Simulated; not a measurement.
**O_i (6-fold void) (−2) in a 96-atom cell of HfO2 (P2_1/c)**

One charge state (−2) of a self-interstitial in HfO2 (P2_1/c), run in a cell of 96 host atoms with 1 O put in.

Main program and level: unnamed code; plane-wave PAW DFT, r2SCAN; relaxation and single points of a defect supercell at fixed charge in a uniform background.

## (1) The structure

The cell holds 97 atoms: 32 Hf and 65 O. Cell: a = 10.229 Å, b = 10.363 Å, c = 10.593 Å, α = 90.0°, β = 99.5°, γ = 90.0°. It derives from HfO2 (space group P2_1/c). Nearest the centre at fractional (0.460, 0.238, 0.001): O97 at 0.00 Å, O57 at 1.99 Å, Hf3 at 1.99 Å, O10 at 2.02 Å, O72 at 2.02 Å, O23 at 2.09 Å, O7 at 2.22 Å, Hf61 at 2.59 Å. The cell carries charge −2.

Screening for the image-charge correction: ε∞ = principal values (4.68, 5.06, 5.10), ε0 = principal values (15.30, 19.46, 21.76), computed on the host (DFPT, PBEsol, on the r2SCAN cell), and a cell off the functional's own equilibrium shifts the ionic part.

The cell's shortest repeat is 10.2 Å.

Spin is on, and the cell's moment is fixed at 2 μB.

## (2) Relaxation, r2SCAN

Each atom starts 0.05 Å or so off its site in a random direction. Forces are taken at one point at (¼, ¼, ¼). The cell holds 2 electrons more than the neutral one, with a uniform background that keeps it neutral on the whole. The moment is locked at 2 μB to get this spin state; other moments, where tried, are runs of their own.

Input file qm2_M2.relax/input.yaml:

```yaml
crystal:
  lattice:
    - [5.11472524, 0.0, 0.00439096]
    - [0.0, 5.18131434, 0.0]
    - [-0.8752188, 0.0, 5.22383757]
  atoms:
    - { symbol: Hf, position: [0.27617734, 0.45817284, 0.70826142] }
    - { symbol: Hf, position: [0.72382266, 0.95817284, 0.79173858] }
    - { symbol: Hf, position: [0.72382266, 0.54182716, 0.29173858] }
    - { symbol: Hf, position: [0.27617734, 0.04182716, 0.20826142] }
    - { symbol: O, position: [0.44799697, 0.74237157, 0.97842192] }
    - { symbol: O, position: [0.55200303, 0.24237157, 0.52157808] }
    - { symbol: O, position: [0.55200303, 0.25762843, 0.02157808] }
    - { symbol: O, position: [0.44799697, 0.75762843, 0.47842192] }
    - { symbol: O, position: [0.06994267, 0.33347536, 0.34426322] }
    - { symbol: O, position: [0.93005733, 0.83347536, 0.15573678] }
    - { symbol: O, position: [0.93005733, 0.66652464, 0.65573678] }
    - { symbol: O, position: [0.06994267, 0.16652464, 0.84426322] }
  supercell: [2, 2, 2]
  defects:
    - { interstitial: { symbol: O, position: [0.460359, 0.238119, 0.001468] } }
total_charge: -2
basis:
  ecutwfc: 500
  xc_grid: 2
hamiltonian:
  xc: r2scan
  pseudopotentials: { kind: paw, paw: { folder: soft_1 } }
kpoints:
  mp_grid: { grid: [1, 1, 1], shift: [0.25, 0.25, 0.25] }
magnetization:
  spin_polarized: true
  initial_magnetization: 2
  spin_locking: { lock_magnetization: hard }
scf:
  occupations: { method: fixed }
  max_iter: 60
output:
  forces: true
  charged_corrections:
    epsilon: [[5.04, 0.0, 0.14], [0.0, 5.06, 0.0], [0.14, 0.0, 4.74]]
    static_epsilon: [[21.35, 0.0, 1.58], [0.0, 19.46, 0.0], [1.58, 0.0, 15.71]]
relax:
  f_tol: 0.02
  max_steps: 80
  random_displacement: { amplitude: 0.05, seed: 2865 }
checkpoint:
  write: "../qm2_M2.relax.run"
  compress: false
  write_wavefunctions: true
  write_every: 100000
```

Started as:

```console
dft run input.yaml --threads 32 --pin off --max-ram 56524MiB --backend cuda --events-out ev --progress --plain --runs-dir out --max-vram 78GiB
```

What it wrote:

```text
[... repeated set-up lines and file paths are left out, and long positions are rounded to six places ...]
Warning: This run holds its total moment fixed (magnetization.spin_locking.lock_magnetization: hard) and mixes its density by anderson or broyden (scf.mixing.algorithm, typed or taken by auto). Slabs  [...]
Engine: dft, aarch64-unknown-linux-gnu
[...]
Pseudopotential: Hf, paw, valence charge 26, recommended cutoff 500 eV (meta_gga), soft_1/Hf.paw
Pseudopotential: O, paw, valence charge 6, recommended cutoff 500 eV (meta_gga), soft_1/O.paw
Functional definition: r2SCAN
[...]
Crystal: 97 atoms, lattice volume = 1107.655 Å³
Basis set: ecut = 500 eV, 28081 PW (Γ), exchange–correlation on 150×160×160 points (8 copies of the dense FFT grid, shifted against one another)
[...]
SCF iter  16: F=-540595.866226 eV  HF=-540595.866224 eV  |F-HF|=1.78e-6  |Δ(HF+E_count)|=   1.03e-5  Δρ=5.84e-6 (↑5.84e-6 ↓5.78e-6)  dr2=8.88e-7  dr2_τ=1.95e-8  dr2_m=3.14e-9  M=2.000 μB ∫|m|=2.200 μB [...]
SCF 1 converged in 16 iterations: F = -540595.866226 eV  dr2 = 8.88e-7
[...]
relax step   1: F+E_penalty+E_count = -540595.86622598 eV  Δ(F+E_penalty+E_count) = +0.000e0 eV  max|allowed force component| = 5.013e0 eV/Å  Δτ_max = 0.0000 Å  (16 SCF iters, dr2 threshold 1.00e-5 eV [...]
[... the SCF cycles and remarks between the steps are left out from here to the last step ...]
relax step   9: F+E_penalty+E_count = -540601.41603262 eV  Δ(F+E_penalty+E_count) = -4.932e-3 eV  max|allowed force component| = 6.063e-2 eV/Å  Δτ_max = 0.0287 Å  (8 SCF iters, dr2 threshold 3.11e-6 e [...]
relax step  10: F+E_penalty+E_count = -540601.41784681 eV  Δ(F+E_penalty+E_count) = -1.814e-3 eV  max|allowed force component| = 3.738e-2 eV/Å  Δτ_max = 0.0152 Å  (8 SCF iters, dr2 threshold 6.93e-7 e [...]
[...]
relax step  12: F+E_penalty+E_count = -540601.41933649 eV  Δ(F+E_penalty+E_count) = -5.455e-4 eV  max|allowed force component| = 1.611e-2 eV/Å  Δτ_max = 0.0133 Å  (9 SCF iters, accepted)
[...]
SCF converged after 2 iterations
[...]
```

The job ended after 30 s (1 × NVIDIA GB200 with 32 threads of Arm Neoverse V2, shared host; peak memory 4.1 GiB; 86 s of CPU time).

Step by step:

```tsv
step	energy less that of the first step (eV)	largest force component (eV/Å)
1	0.0000	5.0134
2	-3.9362	1.4405
3	-5.0174	0.6458
4	-5.4495	0.3899
5	-5.4420	0.6895
6	-5.5091	0.1862
7	-5.5255	0.2959
8	-5.5449	0.1285
9	-5.5498	0.0606
10	-5.5516	0.0374
11	-5.5526	0.0247
12	-5.5531	0.0161
```

Relaxation step 5 was tried and not accepted.

The atoms that moved most (Å, from the sites as typed, ahead of the random displacement, the mean shift of all atoms taken out):

```tsv
atom	dx	dy	dz	length
O23	0.235	0.434	-0.464	0.677
O97	0.059	0.539	-0.211	0.581
O10	-0.145	0.303	0.260	0.425
O22	0.071	-0.096	-0.238	0.266
Hf61	-0.188	0.103	0.039	0.218
O57	-0.011	-0.141	0.106	0.177
O72	0.039	-0.103	-0.050	0.121
Hf14	0.072	-0.085	0.041	0.119
```

The largest force component ends at 0.0161 eV/Å, within the tolerance of 0.02 eV/Å. The energy fell by 5.55 eV, counted from the randomly displaced start.

Neighbours of O97 at the end:

```tsv
atom	distance (Å)
O10	2.075
Hf3	2.099
Hf14	2.212
Hf61	2.299
O23	2.308
O72	2.504
O57	2.565
O17	2.634
O7	2.668
```

## (3) Single point on the relaxed structure

The relaxed structure is kept and the sampling changed to a 2×2×2 shifted mesh. This run also reports how far each state near the gap is spread, and the spin density at the nuclei.

The sampling is now a 2×2×2 shifted mesh.

Input file qm2_M2.point/input.yaml:

```yaml
crystal:
  checkpoint: "../qm2_M2.relax.run"
  host: checkpoint
total_charge: -2
basis:
  ecutwfc: 500
  xc_grid: 2
hamiltonian:
  xc: r2scan
  pseudopotentials: { kind: paw, paw: { folder: soft_1 } }
kpoints:
  mp_grid: { grid: [2, 2, 2], shift: [0.5, 0.5, 0.5] }
magnetization:
  spin_polarized: true
  initial_magnetization: 2
  spin_locking: { lock_magnetization: hard }
scf:
  occupations: { method: fermi_dirac, width: 0.01 }
  max_iter: 60
output:
  forces: true
  eigenvalues: true
  charged_corrections:
    epsilon: [[5.04, 0.0, 0.14], [0.0, 5.06, 0.0], [0.14, 0.0, 4.74]]
    static_epsilon: [[21.35, 0.0, 1.58], [0.0, 19.46, 0.0], [1.58, 0.0, 15.71]]
    defect_position: [0.460359, 0.238119, 0.001468]
  eigenstates: { localisation: true }
  populations: true
  efg: {}
  band_densities: [{ bands: [v1, v1] }, { bands: [c1, c1] }]
  write_density: true
  write_potential: true
  volumetric_format: npy
  elf: true
checkpoint:
  read: "../qm2_M2.relax.run"
  write: "../qm2_M2.point.run"
  compress: false
  write_wavefunctions: false
  write_every: 100000
```

What it wrote:

```text
[...]
crystal.checkpoint: the structure is that of <dir>, a `relax` run, at its step 12: its result, under r2scan at a charge of -2 e; 97 atoms read, 0 with a starting moment; crystal.structure_sha256 for t [...]
Hf: output.efg is read without spin–orbit coupling, which moves field gradients at and beside such atoms by some per cent and up to a factor of two; PAW files take it under magnetization.noncollinear  [...]
[...]
Crystal: 97 atoms, lattice volume = 1107.655 Å³
Basis set: ecut = 500 eV, 28081 PW (Γ), exchange–correlation on 150×160×160 points (8 copies of the dense FFT grid, shifted against one another)
[...]
k-points: 4 of 8 (time reversal used)
[...]
SCF iter   1: F=—  HF=-540601.415151 eV  |F-HF|=—  |Δ(HF+E_count)|=         —  Δρ=4.26e-4 (↑4.26e-4 ↓2.16e-5)  dr2=4.30e-3  dr2_τ=6.30e-5  dr2_m=4.64e-4  M=2.000 μB ∫|m|=2.202 μB  β_m=1.20  ethr=3.76e [...]
[...]
SCF 1 converged in 10 iterations: F = -540601.422534 eV  dr2 = 3.30e-8
[...]
SCF converged after 10 iterations
[...]
--- Löwdin populations: 97 sites ---
[...]
spilling = 0.002735 (of n_electrons = 1224.000000)
--- Band densities, each state counted as filled ---
[...]
```

Wall time 19 s (1 × NVIDIA GB200 with 32 threads); peak memory 5.3 GiB.

Under r2SCAN at a 2×2×2 shifted mesh the largest force component on this structure is 0.06 eV/Å.

States next to the filling edge at the first k-point, on the run's own zero (eigenstates.tsv). The participation number counts the atoms that a state is spread over, of 97; bands count from 0.

```tsv
spin	band	energy (eV)	occupation	participation	largest share on	share
down	605	12.284	1.00	47.1	O97	0.06
down	606	12.329	1.00	37.3	O24	0.05
down	607	12.367	1.00	34.0	O72	0.08
down	608	12.502	1.00	22.3	O60	0.07
down	609	12.569	1.00	22.1	O95	0.07
down	610	13.035	1.00	5.1	O23	0.35
down	611	14.751	0.00	2.9	O97	0.48
down	612	17.469	0.00	59.3	Hf1	0.03
down	613	17.571	0.00	57.6	Hf85	0.04
down	614	17.708	0.00	63.0	Hf4	0.03
down	615	17.777	0.00	40.5	Hf15	0.08
up	607	12.333	1.00	44.9	O96	0.06
up	608	12.429	1.00	22.0	O60	0.09
up	609	12.567	1.00	20.6	O95	0.07
up	610	12.732	1.00	7.6	O10	0.23
up	611	12.936	1.00	5.2	O23	0.36
up	612	17.394	1.00	54.2	Hf25	0.04
up	613	17.524	0.00	56.3	Hf85	0.04
up	614	17.655	0.00	62.2	Hf1	0.04
up	615	17.724	0.00	42.1	Hf15	0.07
up	616	17.771	0.00	53.3	Hf76	0.05
up	617	17.813	0.00	43.9	Hf61	0.09
```

Under r2SCAN at the first k-point of a 2×2×2 shifted mesh, the highest filled state is spin up, spread over 54 of 97 atoms, and the lowest empty one, 2.64 eV below it, is spin down, spread over 3 of 97 atoms.

The largest moments in the atoms' spheres: O97 0.53, O10 0.36, O72 0.04, O81 0.02, Hf25 0.02, Hf74 0.02 μB.

Contact couplings A = (2/3) μ0 ge μB gN μN ρs / (2S h), for each element's most abundant magnetic isotope:

```tsv
atom	isotope	distance from the centre (Å)	contact spin density (e/Å³)	A (MHz)
O97	17O	0.58	0.765	-34.4
O10	17O	2.41	0.628	-28.2
Hf3	177Hf	1.90	-0.822	-11.0
Hf14	177Hf	2.74	-0.635	-8.5
Hf76	177Hf	3.61	-0.537	-7.2
O72	17O	2.14	0.113	-5.1
Hf61	177Hf	2.41	-0.268	-3.6
Hf1	177Hf	5.35	-0.243	-3.3
Hf73	177Hf	6.42	-0.226	-3.0
Hf50	177Hf	5.92	-0.224	-3.0
```

From the caveats of place-levels on the r2SCAN run of this state at a 2×2×2 shifted mesh, each cut to its opening words:

- charge −2 (2 μB): it parts from the run at its places by a charge that spreads by about 2.3 Å along one vector (1.8 Å or more is wide), by the spins about the atoms, where the [...]
- charge −2 (2 μB): its moments are held at its close (magnetization.spin_locking), by a field of 1.330 eV a Bohr magneton, and its energy and levels are of the state that this [...]
- charge −2 (2 μB): flagged: stability check not made

## (4) Results

```yaml
charge: −2
total_moment: 2.00 μB, locked in the input
energy_over_the_lowest_state_of_this_charge_uncorrected: 3.68 eV
energy_gained_in_the_first_finished_relaxation_of_this_state_as_set_up: 5.55 eV, from the start as set up
largest_displacement_from_the_places_given_at_the_start: 0.68 Å
neighbours_of_o97: O 2.07, Hf 2.10, Hf 2.21, Hf 2.30, O 2.31, O 2.50 Å
highest_filled_state_at_the_first_k_point: spin up, spread over 54 of 97 atoms
lowest_empty_state_at_the_first_k_point: 2.64 eV below it, spin down, spread over 3 of 97 atoms
largest_moment_in_an_atom_s_sphere: 0.53 μB on O97
```

**Reading.** At charge −2 the cell relaxes by 5.55 eV from its start (a figure that depends in part on that start) in its first finished relaxation; after the last one (r2SCAN) atoms stand up to 0.68 Å from the places given at the start; at the first k-point the highest filled state is spread over 54 of 97 atoms and the lowest empty one lies 2.64 eV below it. place-levels (r2SCAN) holds charge −2 at 0 μB (lowest) and 2 μB (3.62 eV over the lowest), and puts (−1/−2) at 1.30 eV (no change of the lowest state) above the valence top, with a gap of 4.60 eV. Another run of this charge, with another spin or start, lies 3.68 eV lower under r2SCAN at a 2×2×2 shifted mesh, so this is not the ground state. The energy fell by 5.553 eV from the randomly displaced start; against the sites as typed, O23 ends farthest off, by 0.68 Å, once the mean shift is taken out. What this leaves open: r2SCAN makes the gap too small and tends to spread out bound carriers; spin–orbit coupling, which can matter with heavy atoms, is left out.

[Logs are printed without paths, hosts, clocks, repeated set-up lines and the standing remarks that a program may print on its own settings, such as how far it seeks lower states.]

[Hosts, paths, dates, database ids (printed as entryN), source tags and the programs' standing remarks are cut or masked in the printed files.]

[A defect's name tells the site on which it was built; relaxed atoms can leave that site.]

[For some hosts the program warned that the k-mesh of the response run may be too coarse for force constants and the static dielectric constant; such warnings are not shown here.]
